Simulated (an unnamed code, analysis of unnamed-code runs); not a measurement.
## The self-interstitial F_i (4-fold void) in KPF6 (R-3) at charge 0

One charge state (0) of a self-interstitial in KPF6 (R-3), run in a cell of 64 host atoms with 1 F put in.

Main program and level: unnamed code; plane-wave PAW DFT, PBEsol; relaxation and single points of a defect supercell.

**1. The starting structure**

The cell holds 65 atoms: 8 K, 8 P and 49 F. Cell: a = 9.659 Å, b = 9.659 Å, c = 9.659 Å, α = 98.2°, β = 98.2°, γ = 98.2°. It derives from KPF6 (space group R-3). Nearest the centre at fractional (0.067, 0.297, 0.188): F65 at 0.00 Å, F40 at 1.88 Å, F3 at 1.89 Å, K1 at 1.92 Å, F5 at 1.97 Å, F38 at 2.39 Å, F12 at 2.68 Å, P18 at 2.94 Å.

Known beforehand: the electronic dielectric constant, (1.89, 1.89, 1.92), and the static one, (7.50, 7.50, 5.15), from a response run on this crystal (DFPT, PBEsol) at that run's own cell.

The cell's shortest repeat is 9.7 Å.

The total moment is held at 1 μB.

**2. Relaxing the atoms, PBEsol**

Each atom starts 0.05 Å or so off its site in a random direction. Forces are taken at the zone centre alone. The electron count is odd, so at least one spin is unpaired; this run locks the moment at 1 μB.

q0_M1.relax_smeared/input.yaml

```yaml
crystal:
  lattice:
    - [7.29980808, 4.21454616, 4.71586217]
    - [-7.29980808, 4.21454616, 4.71586217]
    - [0.0, -8.42909232, 4.71586217]
  atoms:
    - { symbol: K, position: [0.25, 0.25, 0.25] }
    - { symbol: P, position: [0.0, 0.0, 0.0] }
    - { symbol: F, position: [0.12443207, 0.46241874, 0.11366522] }
    - { symbol: F, position: [0.11366522, 0.12443207, 0.46241874] }
    - { symbol: F, position: [0.03758126, 0.38633478, 0.37556793] }
    - { symbol: F, position: [0.38633478, 0.37556793, 0.03758126] }
    - { symbol: F, position: [0.37556793, 0.03758126, 0.38633478] }
    - { symbol: F, position: [0.46241874, 0.11366522, 0.12443207] }
    - { symbol: K, position: [0.25, 0.25, 0.75] }
    - { symbol: P, position: [0.0, 0.0, 0.5] }
    - { symbol: F, position: [0.12443207, 0.46241874, 0.61366522] }
    - { symbol: F, position: [0.11366522, 0.12443207, 0.96241874] }
    - { symbol: F, position: [0.03758126, 0.38633478, 0.87556793] }
    - { symbol: F, position: [0.38633478, 0.37556793, 0.53758126] }
    - { symbol: F, position: [0.37556793, 0.03758126, 0.88633478] }
    - { symbol: F, position: [0.46241874, 0.11366522, 0.62443207] }
    - { symbol: K, position: [0.25, 0.75, 0.25] }
    - { symbol: P, position: [0.0, 0.5, 0.0] }
    - { symbol: F, position: [0.12443207, 0.96241874, 0.11366522] }
    - { symbol: F, position: [0.11366522, 0.62443207, 0.46241874] }
    - { symbol: F, position: [0.03758126, 0.88633478, 0.37556793] }
    - { symbol: F, position: [0.38633478, 0.87556793, 0.03758126] }
    - { symbol: F, position: [0.37556793, 0.53758126, 0.38633478] }
    - { symbol: F, position: [0.46241874, 0.61366522, 0.12443207] }
    - { symbol: K, position: [0.25, 0.75, 0.75] }
    - { symbol: P, position: [0.0, 0.5, 0.5] }
    - { symbol: F, position: [0.12443207, 0.96241874, 0.61366522] }
    - { symbol: F, position: [0.11366522, 0.62443207, 0.96241874] }
    - { symbol: F, position: [0.03758126, 0.88633478, 0.87556793] }
    - { symbol: F, position: [0.38633478, 0.87556793, 0.53758126] }
    - { symbol: F, position: [0.37556793, 0.53758126, 0.88633478] }
    - { symbol: F, position: [0.46241874, 0.61366522, 0.62443207] }
    - { symbol: K, position: [0.75, 0.25, 0.25] }
    - { symbol: P, position: [0.5, 0.0, 0.0] }
    - { symbol: F, position: [0.62443207, 0.46241874, 0.11366522] }
    - { symbol: F, position: [0.61366522, 0.12443207, 0.46241874] }
    - { symbol: F, position: [0.53758126, 0.38633478, 0.37556793] }
    - { symbol: F, position: [0.88633478, 0.37556793, 0.03758126] }
    - { symbol: F, position: [0.87556793, 0.03758126, 0.38633478] }
    - { symbol: F, position: [0.96241874, 0.11366522, 0.12443207] }
    - { symbol: K, position: [0.75, 0.25, 0.75] }
    - { symbol: P, position: [0.5, 0.0, 0.5] }
    - { symbol: F, position: [0.62443207, 0.46241874, 0.61366522] }
    - { symbol: F, position: [0.61366522, 0.12443207, 0.96241874] }
    - { symbol: F, position: [0.53758126, 0.38633478, 0.87556793] }
    - { symbol: F, position: [0.88633478, 0.37556793, 0.53758126] }
    - { symbol: F, position: [0.87556793, 0.03758126, 0.88633478] }
    - { symbol: F, position: [0.96241874, 0.11366522, 0.62443207] }
    - { symbol: K, position: [0.75, 0.75, 0.25] }
    - { symbol: P, position: [0.5, 0.5, 0.0] }
    - { symbol: F, position: [0.62443207, 0.96241874, 0.11366522] }
    - { symbol: F, position: [0.61366522, 0.62443207, 0.46241874] }
    - { symbol: F, position: [0.53758126, 0.88633478, 0.37556793] }
    - { symbol: F, position: [0.88633478, 0.87556793, 0.03758126] }
    - { symbol: F, position: [0.87556793, 0.53758126, 0.38633478] }
    - { symbol: F, position: [0.96241874, 0.61366522, 0.12443207] }
    - { symbol: K, position: [0.75, 0.75, 0.75] }
    - { symbol: P, position: [0.5, 0.5, 0.5] }
    - { symbol: F, position: [0.62443207, 0.96241874, 0.61366522] }
    - { symbol: F, position: [0.61366522, 0.62443207, 0.96241874] }
    - { symbol: F, position: [0.53758126, 0.88633478, 0.87556793] }
    - { symbol: F, position: [0.88633478, 0.87556793, 0.53758126] }
    - { symbol: F, position: [0.87556793, 0.53758126, 0.88633478] }
    - { symbol: F, position: [0.96241874, 0.61366522, 0.62443207] }
    - { symbol: F, position: [0.06674, 0.29668, 0.188076] }
  host:
    repeats: [2, 2, 2]
    atoms:
      - { symbol: K, position: [0.5, 0.5, 0.5] }
      - { symbol: P, position: [0.0, 0.0, 0.0] }
      # ... 6 more atoms of the perfect host
basis:
  ecutwfc: 420
  xc_grid: 2
hamiltonian:
  xc: pbesol
  pseudopotentials: { kind: paw, paw: { folder: soft_1 }, xc_functional: pbe }
kpoints:
  mp_grid: { grid: [1, 1, 1] }
magnetization:
  spin_polarized: true
  initial_magnetization: 1
  spin_locking: { lock_magnetization: hard }
scf:
  occupations: { method: fermi_dirac, width: 0.01 }
  max_iter: 60
output:
  forces: true
  charged_corrections:
    epsilon: [1.89, 1.89, 1.92]
    static_epsilon: [7.5, 7.5, 5.15]
    defect_position: [0.06674, 0.29668, 0.188076]
relax:
  f_tol: 0.01
  max_steps: 80
  random_displacement: { amplitude: 0.05, seed: 1474 }
checkpoint:
  write: "../q0_M1.relax_smeared.run"
  compress: false
  write_wavefunctions: true
  write_every: 100000
```

The run is started by

```sh
dft run input.yaml --threads 4 --pin off --max-ram 11304MiB --backend cpu --events-out ev --progress --plain --runs-dir out
```

Numbers of over 12 decimals in the logs are rounded to 6 here.

Log:

```text
[... repeated set-up lines and file paths are left out, and long positions are rounded to six places ...]
Engine: dft, aarch64-unknown-linux-gnu
Pseudopotentials: kind: paw
Pseudopotential: K, paw, valence charge 9, recommended cutoff 420 eV (normal), soft_1/K.paw
Pseudopotential: P, paw, valence charge 5, recommended cutoff 420 eV (normal), soft_1/P.paw
Pseudopotential: F, paw, valence charge 7, recommended cutoff 420 eV (normal), soft_1/F.paw
Functional definition: PBEsol
  exchange = pbesol_x
  correlation = pbesol_c
Crystal: 65 atoms, lattice volume = 870.512 Å³
Basis set: ecut = 420 eV, 16965 PW (Γ), exchange–correlation on 144×144×144 points (8 copies of the dense FFT grid, shifted against one another)
Bands: 293, of which v1, the nominal top of the filled ones, is band 228 counted from 1 (227 counted from 0)
Symmetry: 1 space group operations
k-points: 1
Non-local potential: K, projectors of the file, l = 0: 3, l = 1: 2, l = 2: 2
Non-local potential: P, projectors of the file, l = 0: 2, l = 1: 2, l = 2: 1
Non-local potential: F, projectors of the file, l = 0: 2, l = 1: 2, l = 2: 1
PAW form: soft (Blöchl's): semilocal exchange-correlation on the pseudo side does not see the compensation charge
PAW frozen core: K, regenerated for the run's functional, and the local potential with it (the file was generated under x = pbe(κ = 0.804, μ = 0.219515), c = pbe(β = 0.066725))
PAW frozen core: P, regenerated for the run's functional, and the local potential with it (the file was generated under x = pbe(κ = 0.804, μ = 0.219515), c = pbe(β = 0.066725))
PAW frozen core: F, regenerated for the run's functional, and the local potential with it (the file was generated under x = pbe(κ = 0.804, μ = 0.219515), c = pbe(β = 0.066725))
PAW one-centre angular grid: K, 110 points (default); XC on 64 Gauss nodes
PAW one-centre angular grid: P, 110 points (default); XC on 64 Gauss nodes
PAW one-centre angular grid: F, 110 points (default); XC on 64 Gauss nodes
Initial density: superposition of atomic densities (chi_scale 0.1, normalization cell, long waves kept (reshape's long-wave potential 0.14 eV rms))
Starting moments: Σ|m| = 1 μB on 65 of 65 sites
Initial wavefunctions: pseudopotential atomic-orbital guess
Functional: x = pbesol(κ = 0.804, μ = 0.123457), c = pbesol(β = 0.046)
SCF iter   1: F=—  HF=-57339.978347 eV  |F-HF|=—  |Δ(HF+E_count)|=         —  Δρ=3.97e-2 (↑3.60e-2 ↓3.97e-2)  dr2=6.47e1  dr2_m=9.09e-1  M=1.000 μB ∫|m|=1.075 μB  β_m=0.30  ethr=3.10e-3  ⟨swp⟩=8.5  Hψ=3145  notcnv=0  defer=34
preconditioner: auto → Resta (q_TF=auto, 2.449 Å⁻¹)  ε∞=3.5  [insulator: Δε(μ)=1.219 eV  Ē_g=16.565 eV  σ=0.010 eV  W_gap=1.00  n_scr=212 (ndim 8)  ℏωp=26.4 eV  f_vac=0.078  D(μ)=0.00/eV (n_scr^D=0)  ε∞_Penn≈3.5]
spin=Collinear: Resta preconditioning applied to the charge; magnetization (m = ρ↑ − ρ↓) channel mixes plain (no charge-response kernel on spin).
SCF iter   2: F=—  HF=-57325.657404 eV  |F-HF|=—  |Δ(HF+E_count)|=    1.43e1  Δρ=2.75e-2 (↑2.54e-2 ↓2.75e-2)  dr2=3.23e1  dr2_m=5.68e-1  M=1.000 μB ∫|m|=1.065 μB  β_m=0.64  ethr=3.10e-3  ⟨swp⟩=3.0  Hψ=1145  notcnv=0  defer=122
SCF iter   3: F=—  HF=-57311.074083 eV  |F-HF|=—  |Δ(HF+E_count)|=    1.46e1  Δρ=7.39e-3 (↑6.11e-3 ↓7.39e-3)  dr2=1.84e0  dr2_m=2.73e-2  M=1.000 μB ∫|m|=1.091 μB  β_m=0.74  ethr=3.10e-3  ⟨swp⟩=4.5  Hψ=1413  notcnv=0  defer=114
SCF iter   4: F=—  HF=-57310.565137 eV  |F-HF|=—  |Δ(HF+E_count)|=   5.09e-1  Δρ=6.17e-3 (↑4.29e-3 ↓6.17e-3)  dr2=6.49e-1  dr2_m=2.23e-2  M=1.000 μB ∫|m|=1.085 μB  β_m=0.70  ethr=4.03e-4  ⟨swp⟩=4.0  Hψ=1156  notcnv=0  defer=114
SCF iter   5: F=—  HF=-57310.424307 eV  |F-HF|=—  |Δ(HF+E_count)|=   1.41e-1  Δρ=2.33e-3 (↑1.53e-3 ↓2.33e-3)  dr2=7.78e-2  dr2_m=3.19e-3  M=1.000 μB ∫|m|=1.085 μB  β_m=0.66  ethr=1.43e-4  ⟨swp⟩=4.0  Hψ=1043  notcnv=0  defer=114
SCF iter   6: F=—  HF=-57310.421937 eV  |F-HF|=—  |Δ(HF+E_count)|=   2.37e-3  Δρ=8.71e-4 (↑6.26e-4 ↓8.71e-4)  dr2=1.25e-2  dr2_m=5.22e-4  M=1.000 μB ∫|m|=1.084 μB  β_m=0.70  ethr=1.71e-5  ⟨swp⟩=4.0  Hψ=1176  notcnv=0  defer=114
SCF iter   7: F=—  HF=-57310.426771 eV  |F-HF|=—  |Δ(HF+E_count)|=   4.83e-3  Δρ=2.41e-4 (↑2.36e-4 ↓2.41e-4)  dr2=1.64e-3  dr2_m=1.06e-5  M=1.000 μB ∫|m|=1.083 μB  β_m=0.73  ethr=2.74e-6  ⟨swp⟩=3.0  Hψ=1086  notcnv=0  defer=114
SCF iter   8: F=—  HF=-57310.429774 eV  |F-HF|=—  |Δ(HF+E_count)|=   3.00e-3  Δρ=1.89e-4 (↑1.05e-4 ↓1.89e-4)  dr2=4.74e-4  dr2_m=3.09e-5  M=1.000 μB ∫|m|=1.083 μB  β_m=0.64  ethr=3.60e-7  ⟨swp⟩=3.0  Hψ=1055  notcnv=0  defer=114
SCF iter   9: F=—  HF=-57310.429861 eV  |F-HF|=—  |Δ(HF+E_count)|=   8.68e-5  Δρ=3.69e-5 (↑3.30e-5 ↓3.69e-5)  dr2=3.25e-5  dr2_m=1.55e-6  M=1.000 μB ∫|m|=1.083 μB  β_m=0.79  ethr=1.04e-7  ⟨swp⟩=2.5  Hψ=882  notcnv=0  defer=114
SCF iter  10: F=—  HF=-57310.429899 eV  |F-HF|=—  |Δ(HF+E_count)|=   3.84e-5  Δρ=2.60e-5 (↑1.92e-5 ↓2.60e-5)  dr2=1.07e-5  dr2_m=3.48e-7  M=1.000 μB ∫|m|=1.082 μB  β_m=0.69  ethr=7.15e-9  ⟨swp⟩=3.0  Hψ=1054  notcnv=0  defer=114
SCF iter  11: F=-57310.429900 eV  HF=-57310.429900 eV  |F-HF|=3.49e-7  |Δ(HF+E_count)|=   6.67e-7  Δρ=5.32e-6 (↑3.87e-6 ↓5.32e-6)  dr2=6.39e-7  dr2_m=2.29e-8  M=1.000 μB ∫|m|=1.082 μB  ethr=5.49e-10  ⟨swp⟩=3.0  Hψ=2107  notcnv=0
SCF 1 converged in 11 iterations: F = -57310.429900 eV  dr2 = 6.39e-7
  greatest PAW one-centre occupation: 0.987 electrons in one spin orbital (limit 2), on the K atom at site 0 (counted from 0), in its partial waves of l = 0
relax step   1: F+E_penalty+E_count = -57310.42990048 eV  Δ(F+E_penalty+E_count) = +0.000e0 eV  max|allowed force component| = 5.382e0 eV/Å  Δτ_max = 0.0000 Å  (11 SCF iters, dr2 threshold 2.50e-6 eV, accepted)
[... the SCF cycles and remarks between the steps are left out from here to the last step ...]
relax step   2: F+E_penalty+E_count = -57312.47116015 eV  Δ(F+E_penalty+E_count) = -2.041e0 eV  max|allowed force component| = 2.520e0 eV/Å  Δτ_max = 0.1954 Å  (7 SCF iters, dr2 threshold 1.00e-4 eV, accepted)
relax step   3: F+E_penalty+E_count = -57313.65720826 eV  Δ(F+E_penalty+E_count) = -1.186e0 eV  max|allowed force component| = 8.077e-1 eV/Å  Δτ_max = 0.1927 Å  (8 SCF iters, dr2 threshold 1.00e-4 eV, accepted)
relax step   4: F+E_penalty+E_count = -57313.83455787 eV  Δ(F+E_penalty+E_count) = -1.773e-1 eV  max|allowed force component| = 4.856e-1 eV/Å  Δτ_max = 0.1860 Å  (7 SCF iters, dr2 threshold 6.71e-5 eV, accepted)
relax step   5: F+E_penalty+E_count = -57313.90203654 eV  Δ(F+E_penalty+E_count) = -6.748e-2 eV  max|allowed force component| = 1.914e-1 eV/Å  Δτ_max = 0.2000 Å  (8 SCF iters, dr2 threshold 2.42e-5 eV, accepted)
[...]
relax step  42: F+E_penalty+E_count = -57314.10591308 eV  Δ(F+E_penalty+E_count) = -4.479e-3 eV  max|allowed force component| = 4.383e-2 eV/Å  Δτ_max = 0.0428 Å  (7 SCF iters, dr2 threshold 5.21e-6 eV, accepted)
relax step  43: F+E_penalty+E_count = -57314.10738609 eV  Δ(F+E_penalty+E_count) = -1.473e-3 eV  max|allowed force component| = 3.043e-2 eV/Å  Δτ_max = 0.0363 Å  (8 SCF iters, dr2 threshold 2.60e-7 eV, accepted)
relax step  44: F+E_penalty+E_count = -57314.10841927 eV  Δ(F+E_penalty+E_count) = -1.033e-3 eV  max|allowed force component| = 4.595e-2 eV/Å  Δτ_max = 0.0457 Å  (8 SCF iters, dr2 threshold 1.25e-7 eV, accepted)
relax step  45: F+E_penalty+E_count = -57314.10916734 eV  Δ(F+E_penalty+E_count) = -7.481e-4 eV  max|allowed force component| = 5.191e-2 eV/Å  Δτ_max = 0.0448 Å  (7 SCF iters, dr2 threshold 1.02e-6 eV, accepted)
relax step  46: F+E_penalty+E_count = -57314.10954944 eV  Δ(F+E_penalty+E_count) = -3.821e-4 eV  max|allowed force component| = 3.502e-2 eV/Å  Δτ_max = 0.0244 Å  (6 SCF iters, dr2 threshold 2.70e-6 eV, accepted)
relax step  47: F+E_penalty+E_count = -57314.10986117 eV  Δ(F+E_penalty+E_count) = -3.117e-4 eV  max|allowed force component| = 2.780e-2 eV/Å  Δτ_max = 0.0180 Å  (7 SCF iters, dr2 threshold 5.58e-7 eV, accepted)
relax step  48: F+E_penalty+E_count = -57314.11006146 eV  Δ(F+E_penalty+E_count) = -2.003e-4 eV  max|allowed force component| = 4.048e-2 eV/Å  Δτ_max = 0.0222 Å  (7 SCF iters, dr2 threshold 3.52e-7 eV, accepted)
relax step  49: F+E_penalty+E_count = -57314.11022433 eV  Δ(F+E_penalty+E_count) = -1.629e-4 eV  max|allowed force component| = 3.140e-2 eV/Å  Δτ_max = 0.0141 Å  (6 SCF iters, dr2 threshold 1.03e-6 eV, accepted)
relax step  50: F+E_penalty+E_count = -57314.11035047 eV  Δ(F+E_penalty+E_count) = -1.261e-4 eV  max|allowed force component| = 2.268e-2 eV/Å  Δτ_max = 0.0135 Å  (6 SCF iters, dr2 threshold 5.93e-7 eV, accepted)
relax step  51: F+E_penalty+E_count = -57314.11043002 eV  Δ(F+E_penalty+E_count) = -7.955e-5 eV  max|allowed force component| = 1.311e-2 eV/Å  Δτ_max = 0.0163 Å  (7 SCF iters, dr2 threshold 2.68e-7 eV, accepted)
SCF iter   1: F=—  HF=-57314.108326 eV  |F-HF|=—  |Δ(HF+E_count)|=         —  Δρ=6.04e-4 (↑5.33e-4 ↓6.04e-4)  dr2=1.45e-3  dr2_m=1.96e-4  M=1.000 μB ∫|m|=1.087 μB  β_m=0.30  ethr=3.85e-6  ⟨swp⟩=6.0  Hψ=1714  notcnv=0  defer=114
SCF iter   2: F=—  HF=-57314.108416 eV  |F-HF|=—  |Δ(HF+E_count)|=   9.08e-5  Δρ=4.19e-4 (↑3.71e-4 ↓4.19e-4)  dr2=6.80e-4  dr2_m=1.03e-4  M=1.000 μB ∫|m|=1.087 μB  β_m=0.63  ethr=3.18e-7  ⟨swp⟩=2.0  Hψ=700  notcnv=0  defer=114
SCF iter   3: F=—  HF=-57314.108557 eV  |F-HF|=—  |Δ(HF+E_count)|=   1.40e-4  Δρ=4.35e-5 (↑3.45e-5 ↓4.35e-5)  dr2=1.99e-5  dr2_m=1.80e-6  M=1.000 μB ∫|m|=1.087 μB  β_m=0.61  ethr=1.49e-7  ⟨swp⟩=2.0  Hψ=748  notcnv=0  defer=114
SCF iter   4: F=—  HF=-57314.110468 eV  |F-HF|=—  |Δ(HF+E_count)|=   1.91e-3  Δρ=1.78e-5 (↑1.17e-5 ↓1.78e-5)  dr2=3.65e-6  dr2_m=3.44e-7  M=1.000 μB ∫|m|=1.087 μB  β_m=0.57  ethr=4.37e-9  ⟨swp⟩=3.0  Hψ=1042  notcnv=0  defer=114
SCF iter   5: F=—  HF=-57314.110468 eV  |F-HF|=—  |Δ(HF+E_count)|=   8.93e-8  Δρ=5.62e-6 (↑4.85e-6 ↓5.62e-6)  dr2=3.41e-7  dr2_m=4.73e-8  M=1.000 μB ∫|m|=1.087 μB  β_m=0.67  ethr=8.02e-10  ⟨swp⟩=2.5  Hψ=920  notcnv=0  defer=114
SCF iter   6: F=—  HF=-57314.110468 eV  |F-HF|=—  |Δ(HF+E_count)|=   2.12e-7  Δρ=2.88e-6 (↑2.10e-6 ↓2.88e-6)  dr2=1.12e-7  dr2_m=8.18e-9  M=1.000 μB ∫|m|=1.087 μB  β_m=0.64  ethr=2.20e-11  ⟨swp⟩=4.5  Hψ=1672  notcnv=0
SCF iter   7: F=-57314.110468 eV  HF=-57314.110468 eV  |F-HF|=2.95e-9  |Δ(HF+E_count)|=   2.10e-8  Δρ=6.37e-7 (↑4.47e-7 ↓6.37e-7)  dr2=7.53e-9  dr2_m=4.18e-10  M=1.000 μB ∫|m|=1.087 μB  ethr=2.20e-11  ⟨swp⟩=4.0  Hψ=1549  notcnv=0
SCF 52 converged in 7 iterations: F = -57314.110468 eV  dr2 = 7.53e-9
relax step  52: F+E_penalty+E_count = -57314.11046848 eV  Δ(F+E_penalty+E_count) = -3.846e-5 eV  max|allowed force component| = 7.230e-3 eV/Å  Δτ_max = 0.0108 Å  (7 SCF iters, accepted)
NSCF: frozen V_eff on 1 k-points
the band table was solved once a step of the walk had ended and its energy, with any forces and stress, was formed, with the checks that follow a solve (2396 applications of the Hamiltonian). They found nothing against the state; [...]
SCF converged after 7 iterations
Stability checked in part: among states of this total moment the steps that led to this state did not find it unstable. No probe was made; neither looks for a lower state of another moment (fixed_total_moment; see scf.lower_state_search)
Magnetization: 1.0000 μB (228.0000 up, 227.0000 down)
Absolute magnetization: 1.0886 μB (∫|ρ↑−ρ↓|, with the PAW one-centre terms)
Spin contamination: 0.0017 ħ² per cell (⟨S²⟩ above its minimum at these occupations)
Per-site moments (μB) at R_I (Å): [(-0.000640358, 1.053821), (-8.508202212668878e-5, 0.664426), (0.000139882, 0.668487), [... 62 left out ...]
Free energy (F): -57314.110468 eV
Harris-Foulkes:  -57314.110468 eV  (|F-HF|=2.95e-9)
Internal energy: -57314.110468 eV  (E = F + TS)
E sigma→0 (E₀):  -57314.110468 eV
Fermi energy:    1.438961 (↑ 4.223332, ↓ 1.438961) eV
--- Per-component energies (eV) ---
  E_band       = -3493.725492
  E_kinetic    = 12379.451099
  E_local      = -38611.014830  (includes V_loc(G=0)·N_el)
  E_nonlocal   = 4610.447114
  E_hartree    = 14307.012763
  E_xc         = -5386.365249
  E_vxc        = -6628.127884  (∫ρ·V_xc dr)
  E_paw        = -20145.393237  (= ΣΔE_a)
  E_vpaw       = -3858.540370  (= ΣTr[D̂ρ^β])
  E_aug_tail   = 0.034399  (compensation charges beyond the density's cutoff)
  E_ewald      = -24471.594068
  E_core_change = 3.311542  (= ΣΔE_core)
  E_smearing   = -0.000000  (= −TS)
  E_closure    = -0.000000  (closes the sum)
  Σ components = -57314.110468   (vs F -57314.110468, Δ=0.00e0)
--- Forces (eV/Å), atoms counted from 1 ---
  atom   1  K      0.00054238    -0.00097822    -0.00035729
  atom   2  P     -0.00621794    -0.00605916    -0.00278014
  atom   3  F     -0.00074349    -0.00074743     0.00246675
  [... 1 atom left out ...]
  atom   5  F     -0.00047637     0.00070805     0.00080614
  [... 6 atoms left out ...]
  atom  12  F      0.00417895     0.00003696     0.00142518
  [... 5 atoms left out ...]
  atom  18  P      0.00298744     0.00044288    -0.00475418
  [... 14 atoms left out ...]
  atom  33  K      0.00072968     0.00022308     0.00018695
  [... 4 atoms left out ...]
  atom  38  F     -0.00070474     0.00159871     0.00235527
  [... 1 atom left out ...]
  atom  40  F      0.00128737     0.00409981     0.00087231
  [... 24 atoms left out ...]
  atom  65  F      0.00011824    -0.00167483     0.00086596
  max |Σ_I F_I| component: 5.35e-5 eV/Å
--- Band table (eV) ---
  k-point 0 ↑: bands = ["-25.0019", "-24.9968", "-24.9888", "-24.9841", [... 285 left out ...] "13.4904", "13.5185", "13.5355", "13.5820"]
  k-point 0 ↓: bands = ["-25.0019", "-24.9968", "-24.9888", "-24.9841", [... 285 left out ...] "13.4914", "13.5200", "13.5373", "13.5838"]
--- Relaxed structure (52 steps of the walk, 49 accepted, 0 SCFs on fresh bases) ---
  F+E_penalty+E_count = -57314.11046848 eV   max|allowed force component| = 7.230e-3 eV/Å
  atoms:
    - { symbol: K, position: [0.263781, 0.245200, 0.243543] }
    - { symbol: P, position: [-0.014542, -0.011369, -0.011364] }
    - { symbol: F, position: [0.122989, 0.467096, 0.110546] }
    [... 1 atom left out ...]
    - { symbol: F, position: [0.101177, 0.420164, 0.404692] }
    [... 6 atoms left out ...]
    - { symbol: F, position: [0.087669, 0.130993, 0.972448] }
    [... 5 atoms left out ...]
    - { symbol: P, position: [2.608843586934806e-5, 0.502760, -0.005161] }
    [... 14 atoms left out ...]
    - { symbol: K, position: [0.738292, 0.257224, 0.254866] }
    [... 4 atoms left out ...]
    - { symbol: F, position: [0.884387, 0.379298, 0.029866] }
    [... 1 atom left out ...]
    - { symbol: F, position: [0.900770, 0.081339, 0.094171] }
    [... 24 atoms left out ...]
    - { symbol: F, position: [0.000966, 0.250733, 0.249175] }
```

Elapsed: 14 min, on 4 threads of Arm Neoverse V2, shared host; peak memory 1.7 GiB.

(Part 1 of 2 ends here.)

[Logs are printed without paths, hosts, clocks, repeated set-up lines and the standing remarks that a program may print on its own settings, such as how far it seeks lower states.]

[Hosts, paths, dates, database ids (printed as entryN), source tags and the programs' standing remarks are cut or masked in the printed files.]

[A defect's name tells the site on which it was built; relaxed atoms can leave that site.]

[For some hosts the program warned that the k-mesh of the response run may be too coarse for force constants and the static dielectric constant; such warnings are not shown here.]
